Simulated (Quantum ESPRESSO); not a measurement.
The Ge K edge of atom 2 in GeSe (Fm-3m), with 6 Se at 2.81 Å (octahedral, site symmetry m-3m), was computed in 2 ways: excited-electron core hole (neutral cell) and no core hole. Program and functional: Quantum ESPRESSO XSpectra, LDA, Lorentzian half width 0.98 eV up to 4 eV, rising linearly to 1.75 eV at 25 eV (not a setting of the program: the run's 0.4 eV curve was folded afterwards with a further Lorentzian); cells of 2 and 8 atoms (the run without a hole in the smaller).

Each run is counted from its own lowest empty level or Fermi level and scaled to a mean of 1 over its first 20 eV.

```tsv
E (eV)	run 1	run 2
-2.0	0.28	0.22
-1.4	0.40	0.29
-0.8	0.60	0.42
-0.2	0.92	0.66
0.4	1.31	1.05
1.0	1.82	1.48
1.6	2.12	1.63
2.2	1.94	1.61
2.8	1.88	1.70
3.4	1.98	1.77
4.0	1.75	1.74
4.6	1.36	1.67
5.2	1.03	1.54
5.8	0.78	1.35
6.4	0.65	1.11
7.0	0.60	0.87
7.6	0.57	0.71
8.2	0.53	0.66
8.8	0.52	0.63
9.4	0.58	0.63
10.0	0.68	0.64
10.6	0.76	0.67
11.2	0.84	0.73
11.8	0.89	0.79
12.4	0.84	0.80
13.0	0.76	0.77
13.6	0.72	0.73
14.2	0.73	0.71
14.8	0.74	0.71
15.4	0.74	0.72
16.0	0.76	0.75
16.6	0.82	0.78
17.2	0.88	0.80
17.8	0.90	0.82
18.4	0.88	0.83
19.0	0.85	0.84
19.6	0.81	0.85
20.2	0.78	0.83
20.8	0.76	0.79
21.4	0.76	0.77
22.0	0.76	0.74
22.6	0.76	0.73
23.2	0.76	0.73
23.8	0.77	0.73
24.4	0.77	0.72
25.0	0.77	0.72
25.6	0.77	0.72
26.2	0.77	0.72
26.8	0.76	0.73
27.4	0.74	0.73
28.0	0.72	0.73
28.6	0.72	0.72
29.2	0.74	0.72
29.8	0.79	0.72
30.4	0.84	0.72
31.0	0.86	0.73
31.6	0.86	0.76
```

Question: Which run is which?

Run 1: excited-electron core hole (neutral cell) (area from −2 to 6 eV 10.7, main maxima 1.6 eV (2.12), 3.3 eV (1.98), 11.9 eV (0.89) and 17.8 eV (0.90)). Run 2: no core hole (area from −2 to 6 eV 10.1, main maxima 1.6 eV (1.64), 3.3 eV (1.77), 12.3 eV (0.81) and 19.5 eV (0.85)). With each curve scaled to its own mean, the area from −2 to 6 eV with the hole is 10.7 against 10.1, and the centre of weight from −1 to 20 eV moves by -0.2 eV (first and strongest maxima below 20 eV: 1.6 eV (1.64), 3.3 eV (1.77) and 19.5 eV (0.85) without the hole, 1.6 eV (2.12), 3.3 eV (1.98) and 17.8 eV (0.90) with it); the shape changes all the same, by 19 % r.m.s.

Wall times in the study that this comes from, which may hold more runs than are used here (LDA, GeSe, cutoff 40 Ry), all on 4 MPI ranks of Intel Xeon Platinum 8488C (Sapphire Rapids), shared host:

| program | run | atoms | k-mesh | core hole | wall time |
| --- | --- | --- | --- | --- | --- |
| Quantum ESPRESSO's pw.x | SCF | 2 | 8×8×8 | – | 2.1 s |
| Quantum ESPRESSO's xspectra.x | absorption spectrum | 2 | 7×7×7 | – | 7.7 s |
| Quantum ESPRESSO's pw.x | SCF | 8 | 5×5×5 | XCH | 5.9 s |
| Quantum ESPRESSO's xspectra.x | absorption spectrum | 8 | 4×4×4 | XCH | 13 s |

Each time is that of one step. Some steps read the files of earlier runs, which need not all be listed here.

[Banner, clock and machine lines of the logs are left out without a mark of their own.]

[Logs are printed without paths, hosts, clocks, repeated set-up lines and the standing remarks that a program may print on its own settings, such as how far it seeks lower states.]

[Hosts, paths, dates, database ids (printed as entryN), source tags and the programs' standing remarks are cut or masked in the printed files.]

[Lists of maxima count a maximum above −3 eV only where it reaches 4 % of the highest in the window and stands out from its surroundings by 2 % of it (1.5 % where it reaches 55 %); shoulders and weaker maxima are passed over, and of the rest the first, up to two pre-edge ones and the few strongest are named.]

[This study's Quantum ESPRESSO runs used version 7.5.]
